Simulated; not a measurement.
**Angle-resolved view of the (100) face of CsCl-type VRu (slab V3Ru4)**

Wanted: the bands by layer, the work function or ionisation potential, and valence spectra of the (100) face of CsCl-type VRu (slab V3Ru4).

Main program and level: unnamed code; DFT, PBEsol, plane-wave PAW, default files, scalar-relativistic, in the first sound run; inputs show where later runs differ.

### 1. The structure

The structure is cubic, space group Pm-3m (No. 221). Conventional cell: a = 2.990 Å, b = 2.990 Å, c = 2.990 Å, α = 90.00°, β = 90.00°, γ = 90.00°. Ru has 8 V at 2.59 Å nearest. Nearest to V lie 8 Ru at 2.59 Å. Farther neighbours are not listed.

Structure file:

```cif
data_structure
_symmetry_space_group_name_H-M 'Pm-3m'
_symmetry_Int_Tables_number 221
_cell_length_a 2.9900
_cell_length_b 2.9900
_cell_length_c 2.9900
_cell_angle_alpha 90.000
_cell_angle_beta 90.000
_cell_angle_gamma 90.000
_cell_volume 26.73
loop_
_atom_site_label
_atom_site_type_symbol
_atom_site_symmetry_multiplicity
_atom_site_Wyckoff_symbol
_atom_site_fract_x
_atom_site_fract_y
_atom_site_fract_z
_atom_site_occupancy
Ru1 Ru 1 a 0.00000 0.00000 0.00000 1
V1 V 1 b 0.50000 0.50000 0.50000 1
```

### 2. The crystal that the slab is cut from

The crystal itself, as given and without relaxation, is the reference for what the surface changes.

input.yaml reads:

```yaml
crystal:
  lattice:
    - [2.99, 0.0, 0.0]
    - [0.0, 2.99, 0.0]
    - [0.0, 0.0, 2.99]
  atoms:
    - { symbol: Ru, position: [0.0, 0.0, 0.0], spin: 1.0 }
    - { symbol: V, position: [0.5, 0.5, 0.5], spin: 2.0 }
magnetization:
  spin_polarized: true
kpoints:
  mp_grid: { grid: [8, 8, 8] }
scf:
  occupations: { method: fermi_dirac, width: 0.05 }
  n_extra_bands: 4
hamiltonian:
  xc: pbesol
  pseudopotentials: { kind: paw }
output:
  forces: true
  stress: true
```

Launch:

```sh
$ dft run input.yaml --threads 4 --pin off --max-ram 14336MiB --backend cpu --events-out ev --progress --plain --runs-dir out
```

Numbers of over 12 decimals in the logs are rounded to 6 here.

The log of the run:

```text
Warning: the band count 19 (scf.n_extra_bands) hosts the net moment |M| = 3.0000 μB (N_el = 29) but caps the reachable moment at 2·n_bands − N_el = 9.0000 μB, below the 20 bands that the automatic rule leaves for it — a moment growing past the seed, or the majority channel's smearing tail, pins there with fewer empty majority states than that count leaves; raise or omit scf.n_extra_bands unless the cap is intended
scf.n_extra_bands = 4 over 15 filled bands (N_el = 29.0): the run solves 19 bands
Engine: dft, aarch64-unknown-linux-gnu
Pseudopotentials: kind: paw
Pseudopotential: Ru, paw, valence charge 16, recommended cutoff 420 eV (normal), Ru.paw
Pseudopotential: V, paw, valence charge 13, recommended cutoff 420 eV (normal), V.paw
Functional definition: PBEsol
  exchange = pbesol_x
  correlation = pbesol_c
Crystal: 2 atoms, lattice volume = 26.731 Å³
Basis set: ecut = 420 eV, 485 PW (Γ), exchange–correlation on 40×40×40 points (8 copies of the dense FFT grid, shifted against one another)
Bands: 19, of which v1, the nominal top of the filled ones, is band 15 counted from 1 (14 counted from 0)
Symmetry: 48 space group operations
Space group: Pm-3m (ITA 221), of the structure as read, at distance tolerance 3.0e-5 Å
Magnetic group: BNS 221.92 (UNI 1594), of the structure as read, at distance tolerance 3.0e-5 Å
k-points: 35 of 512
Non-local potential: Ru, projectors of the file, l = 0: 3, l = 1: 2, l = 2: 2, l = 3: 1
Non-local potential: V, projectors of the file, l = 0: 3, l = 1: 2, l = 2: 3, l = 3: 1
PAW form: soft (Blöchl's): semilocal exchange-correlation on the pseudo side does not see the compensation charge
PAW frozen core: Ru, regenerated for the run's functional, and the local potential with it (the file was generated under x = pbe(κ = 0.804, μ = 0.219515), c = pbe(β = 0.066725))
PAW frozen core: V, regenerated for the run's functional, and the local potential with it (the file was generated under x = pbe(κ = 0.804, μ = 0.219515), c = pbe(β = 0.066725))
PAW one-centre angular grid: Ru, 590 points (default); XC on 64 Gauss nodes
PAW one-centre angular grid: V, 590 points (default); XC on 64 Gauss nodes
Initial density: superposition of atomic densities (chi_scale 0.1, normalization cell)
Starting moments: Σ|m| = 3 μB on 2 of 2 sites
Initial wavefunctions: pseudopotential atomic-orbital guess
Functional: x = pbesol(κ = 0.804, μ = 0.123457), c = pbesol(β = 0.046)
SCF iter   1: F=—  HF=-8704.844901 eV  |F-HF|=—  |Δ(HF+E_count)|=         —  Δρ=1.37e-1 (↑1.37e-1 ↓7.02e-2)  dr2=4.43e0  dr2_m=1.85e0  M=0.511 μB ∫|m|=0.532 μB  β_m=0.30  ethr=3.10e-3  ⟨swp⟩=5.0  Hψ=5111  notcnv=0
Mixer restart at iter 1: flushing history
preconditioner: auto → none  [metal: Δε(μ)=0.061 eV  Ē_g=5.474 eV  σ=0.050 eV  W_gap=0.30  n_scr=6 (ndim 8)  ℏωp=25.9 eV  f_vac=0.000  D(μ)=2.40/eV (n_scr^D=26)  sad-step TF]
SCF iter   2: F=—  HF=-8702.970899 eV  |F-HF|=—  |Δ(HF+E_count)|=    1.87e0  Δρ=8.91e-2 (↑8.91e-2 ↓5.01e-2)  dr2=1.83e0  dr2_m=8.52e-1  M=0.550 μB ∫|m|=0.576 μB  β_m=0.58  ethr=3.10e-3  ⟨swp⟩=2.4  Hψ=2676  notcnv=0
SCF iter   3: F=—  HF=-8702.237376 eV  |F-HF|=—  |Δ(HF+E_count)|=   7.34e-1  Δρ=2.12e-2 (↑2.12e-2 ↓1.12e-2)  dr2=1.62e-1  dr2_m=3.63e-2  M=0.461 μB ∫|m|=0.495 μB  β_m=0.54  ethr=3.10e-3  ⟨swp⟩=2.3  Hψ=2635  notcnv=0
SCF iter   4: F=—  HF=-8702.207498 eV  |F-HF|=—  |Δ(HF+E_count)|=   2.99e-2  Δρ=1.12e-2 (↑6.59e-3 ↓1.12e-2)  dr2=6.74e-2  dr2_m=8.94e-3  M=0.459 μB ∫|m|=0.512 μB  β_m=0.51  ethr=5.59e-4  ⟨swp⟩=2.7  Hψ=2916  notcnv=0
SCF iter   5: F=—  HF=-8702.222473 eV  |F-HF|=—  |Δ(HF+E_count)|=   1.50e-2  Δρ=5.88e-3 (↑4.49e-3 ↓5.88e-3)  dr2=3.71e-3  dr2_m=6.10e-3  M=0.377 μB ∫|m|=0.419 μB  β_m=0.76  ethr=2.33e-4  ⟨swp⟩=2.3  Hψ=2032  notcnv=0
SCF iter   6: F=—  HF=-8702.224874 eV  |F-HF|=—  |Δ(HF+E_count)|=   2.40e-3  Δρ=4.65e-3 (↑4.65e-3 ↓3.35e-3)  dr2=6.72e-4  dr2_m=3.85e-3  M=0.247 μB ∫|m|=0.274 μB  β_m=0.84  ethr=1.28e-5  ⟨swp⟩=2.0  Hψ=2368  notcnv=0
SCF iter   7: F=—  HF=-8702.225448 eV  |F-HF|=—  |Δ(HF+E_count)|=   5.74e-4  Δρ=7.65e-4 (↑7.20e-4 ↓7.65e-4)  dr2=4.45e-4  dr2_m=9.06e-6  M=-0.004 μB ∫|m|=0.004 μB  β_m=0.82  ethr=2.32e-6  ⟨swp⟩=2.4  Hψ=2661  notcnv=0
SCF iter   8: F=—  HF=-8702.225300 eV  |F-HF|=—  |Δ(HF+E_count)|=   1.48e-4  Δρ=5.86e-4 (↑5.86e-4 ↓4.34e-4)  dr2=1.88e-5  dr2_m=6.21e-5  M=0.026 μB ∫|m|=0.029 μB  β_m=0.85  ethr=1.54e-6  ⟨swp⟩=2.4  Hψ=2364  notcnv=0
SCF iter   9: F=—  HF=-8702.225305 eV  |F-HF|=—  |Δ(HF+E_count)|=   5.39e-6  Δρ=5.63e-5 (↑5.63e-5 ↓4.31e-5)  dr2=8.58e-8  dr2_m=5.86e-7  M=-0.003 μB ∫|m|=0.003 μB  β_m=0.93  ethr=6.50e-8  ⟨swp⟩=2.2  Hψ=2426  notcnv=0
[...]
SCF 1 converged in 13 iterations: F = -8702.225305 eV  dr2 = 5.71e-11
  greatest PAW one-centre occupation: 1.000 electrons in one spin orbital (limit 2), on the V atom at site 1 (counted from 0), in its partial waves of l = 0
Starting moments: Σ|m| = 6 μB on 2 of 2 sites
[...]
preconditioner: auto → none  [metal: Δε(μ)=0.013 eV  Ē_g=5.101 eV  σ=0.050 eV  W_gap=0.07  n_scr=6 (ndim 8)  ℏωp=25.9 eV  f_vac=0.000  D(μ)=1.84/eV (n_scr^D=18)  sad-step TF]
[...]
spin-set hold released at iteration 8 (site moments contracting): the magnetisation degrees of freedom join the quasi-Newton model from the next iteration; the mixer history was flushed
[...]
SCF iter  17: F=—  HF=-8702.225317 eV  |F-HF|=—  |Δ(HF+E_count)|=   1.19e-3  Δρ=7.93e-4 (↑5.76e-4 ↓7.93e-4)  dr2=2.11e-4  dr2_m=5.22e-5  M=0.006 μB ∫|m|=0.009 μB  β_m=0.91  ethr=3.39e-8  ⟨swp⟩=3.3  Hψ=3271  notcnv=0
SCF iter  18: F=—  HF=-8702.225168 eV  |F-HF|=—  |Δ(HF+E_count)|=   1.49e-4  Δρ=3.97e-4 (↑3.97e-4 ↓3.75e-4)  dr2=8.57e-6  dr2_m=3.51e-5  M=0.080 μB ∫|m|=0.086 μB  β_m=0.96  ethr=3.39e-8  ⟨swp⟩=2.8  Hψ=2791  notcnv=0
SCF iter  19: F=—  HF=-8702.225176 eV  |F-HF|=—  |Δ(HF+E_count)|=   7.71e-6  Δρ=5.35e-4 (↑5.35e-4 ↓2.98e-4)  dr2=3.78e-5  dr2_m=3.56e-5  M=-0.075 μB ∫|m|=0.084 μB  β_m=0.79  ethr=2.95e-8  ⟨swp⟩=3.0  Hψ=2901  notcnv=0
SCF iter  20: F=—  HF=-8702.225297 eV  |F-HF|=—  |Δ(HF+E_count)|=   1.21e-4  Δρ=1.20e-4 (↑9.86e-5 ↓1.20e-4)  dr2=1.91e-6  dr2_m=2.63e-6  M=-0.017 μB ∫|m|=0.020 μB  β_m=0.78  ethr=2.95e-8  ⟨swp⟩=2.8  Hψ=2621  notcnv=0
SCF iter  21: F=—  HF=-8702.225305 eV  |F-HF|=—  |Δ(HF+E_count)|=   8.09e-6  Δρ=2.87e-5 (↑2.87e-5 ↓2.26e-5)  dr2=1.93e-7  dr2_m=1.09e-7  M=-0.003 μB ∫|m|=0.004 μB  β_m=0.73  ethr=6.58e-9  ⟨swp⟩=2.2  Hψ=2382  notcnv=0
iter 22 did not close the SCF: its close was put off for a magnetic moment that had not settled (scf_convergence_deferred on its scf_iter line)
SCF iter  22: F=-8702.225305 eV  HF=-8702.225305 eV  |F-HF|=7.93e-9  |Δ(HF+E_count)|=   2.38e-7  Δρ=1.46e-5 (↑1.46e-5 ↓7.71e-6)  dr2=2.64e-8  dr2_m=2.18e-8  M=0.002 μB ∫|m|=0.002 μB  β_m=0.87  ethr=3.45e-10  ⟨swp⟩=3.0  Hψ=3085  notcnv=0
iter 23 did not close the SCF: its close was put off for a magnetic moment that had not settled (scf_convergence_deferred on its scf_iter line)
SCF iter  23: F=-8702.225305 eV  HF=-8702.225305 eV  |F-HF|=2.62e-9  |Δ(HF+E_count)|=   8.01e-8  Δρ=3.57e-6 (↑3.57e-6 ↓2.37e-6)  dr2=4.09e-9  dr2_m=9.26e-10  M=0.000 μB ∫|m|=0.000 μB  β_m=0.93  ethr=9.09e-11  ⟨swp⟩=1.0  Hψ=3830  notcnv=0
SCF iter  24: F=-8702.225305 eV  HF=-8702.225305 eV  |F-HF|=1.16e-10  |Δ(HF+E_count)|=   2.77e-9  Δρ=5.13e-7 (↑5.13e-7 ↓4.63e-7)  dr2=1.59e-10  dr2_m=2.04e-11  M=0.000 μB ∫|m|=0.000 μB  ethr=1.41e-11  ⟨swp⟩=1.2  Hψ=3594  notcnv=0
SCF 2 converged in 24 iterations: F = -8702.225305 eV  dr2 = 1.59e-10
WARN: the starting moments were not kept: the SCF closed with an absolute magnetisation of 1.6e-5 μB, where they sum to 3 μB in size (2 sites). That is at most 0.1 of that sum. Measured as dr2_m measures the in/out step, that magnetisation stands 1.7e-10 eV from none, at or under the dr2_threshold of 1.0e-7 eV: it is no larger than a step whose dr2_m would equal this threshold. The system may hold no moment; this SCF [...]
SCF converged after 13 iterations
Magnetization: -0.0000 μB (14.5000 up, 14.5000 down)
Absolute magnetization: 0.0000 μB (∫|ρ↑−ρ↓|, with the PAW one-centre terms)
Spin contamination: 0.0000 ħ² per cell (⟨S²⟩ above its minimum at these occupations)
Per-site moments (μB) at R_I (Å): [(2.5654586944850294e-7, 1.068134), (-1.3646361736211995e-5, 1.068134)]
Free energy (F): -8702.225305 eV
Harris-Foulkes:  -8702.225305 eV  (|F-HF|=5.28e-11)
Internal energy: -8702.198050 eV  (E = F + TS)
E sigma→0 (E₀):  -8702.211678 eV
Entropy (-TS):   -0.027256 eV (-13.628 meV/atom)
Fermi energy:    20.902172 eV
--- Per-component energies (eV) ---
  E_band       = -204.079607
  E_kinetic    = 850.329803
  E_local      = -2150.548893  (includes V_loc(G=0)·N_el)
  E_nonlocal   = 299.346484
  E_hartree    = 809.549103
  E_xc         = -319.452855
  E_vxc        = -404.194938  (∫ρ·V_xc dr)
  E_paw        = -4484.862859  (= ΣΔE_a)
  E_vpaw       = -418.110479  (= ΣTr[D̂ρ^β])
  E_aug_tail   = 0.000070  (compensation charges beyond the density's cutoff)
  E_ewald      = -3706.961879
  E_core_change = 0.402975  (= ΣΔE_core)
  E_smearing   = -0.027256  (= −TS)
  E_closure    = 0.000000  (closes the sum)
  Σ components = -8702.225305   (vs F -8702.225305, Δ=0.00e0)
--- Forces (eV/Å), atoms counted from 1 ---
  atom   1  Ru    -0.00000000    -0.00000000     0.00000000
  atom   2  V      0.00000000    -0.00000000     0.00000000
  max |Σ_I F_I| component: 1.93e-29 eV/Å
--- Stress (GPa, compression-positive) ---
       -5.013711       0.000000       0.000000
        0.000000      -5.013711       0.000000
       -0.000000       0.000000      -5.013711
  P = ⅓ Tr σ = -5.0137 GPa (-50.137 kbar)
```

Run time: 3.4 s. Hardware: 4 threads of Arm Neoverse V1, shared host; peak memory 0.33 GiB; 10 s of CPU time.

Numbers from this step:

```yaml
free_energy: -8702.2253 eV
energy_at_zero_smearing: -8702.2117 eV
smearing_term_ts: 0.02726 eV
fermi_energy: 20.90 eV
symmetry_operations: 48
pressure: -5.014 GPa
```

At this lattice the functional leaves a pressure of -5.0 GPa, which narrows the bands against the functional's own equilibrium. The starting moments died away, so the state found is non-magnetic.

[end of part 1 of 4]

[Logs are printed without paths, hosts, clocks, repeated set-up lines and the standing remarks that a program may print on its own settings, such as how far it seeks lower states.]

[Hosts, paths, dates, database ids (printed as entryN), source tags and the programs' standing remarks are cut or masked in the printed files.]

[Maps of the electrostatic potential energy from the program leave out the sawtooth potential of an applied field or a dipole correction, so their vacuum need not be flat; work functions include it.]
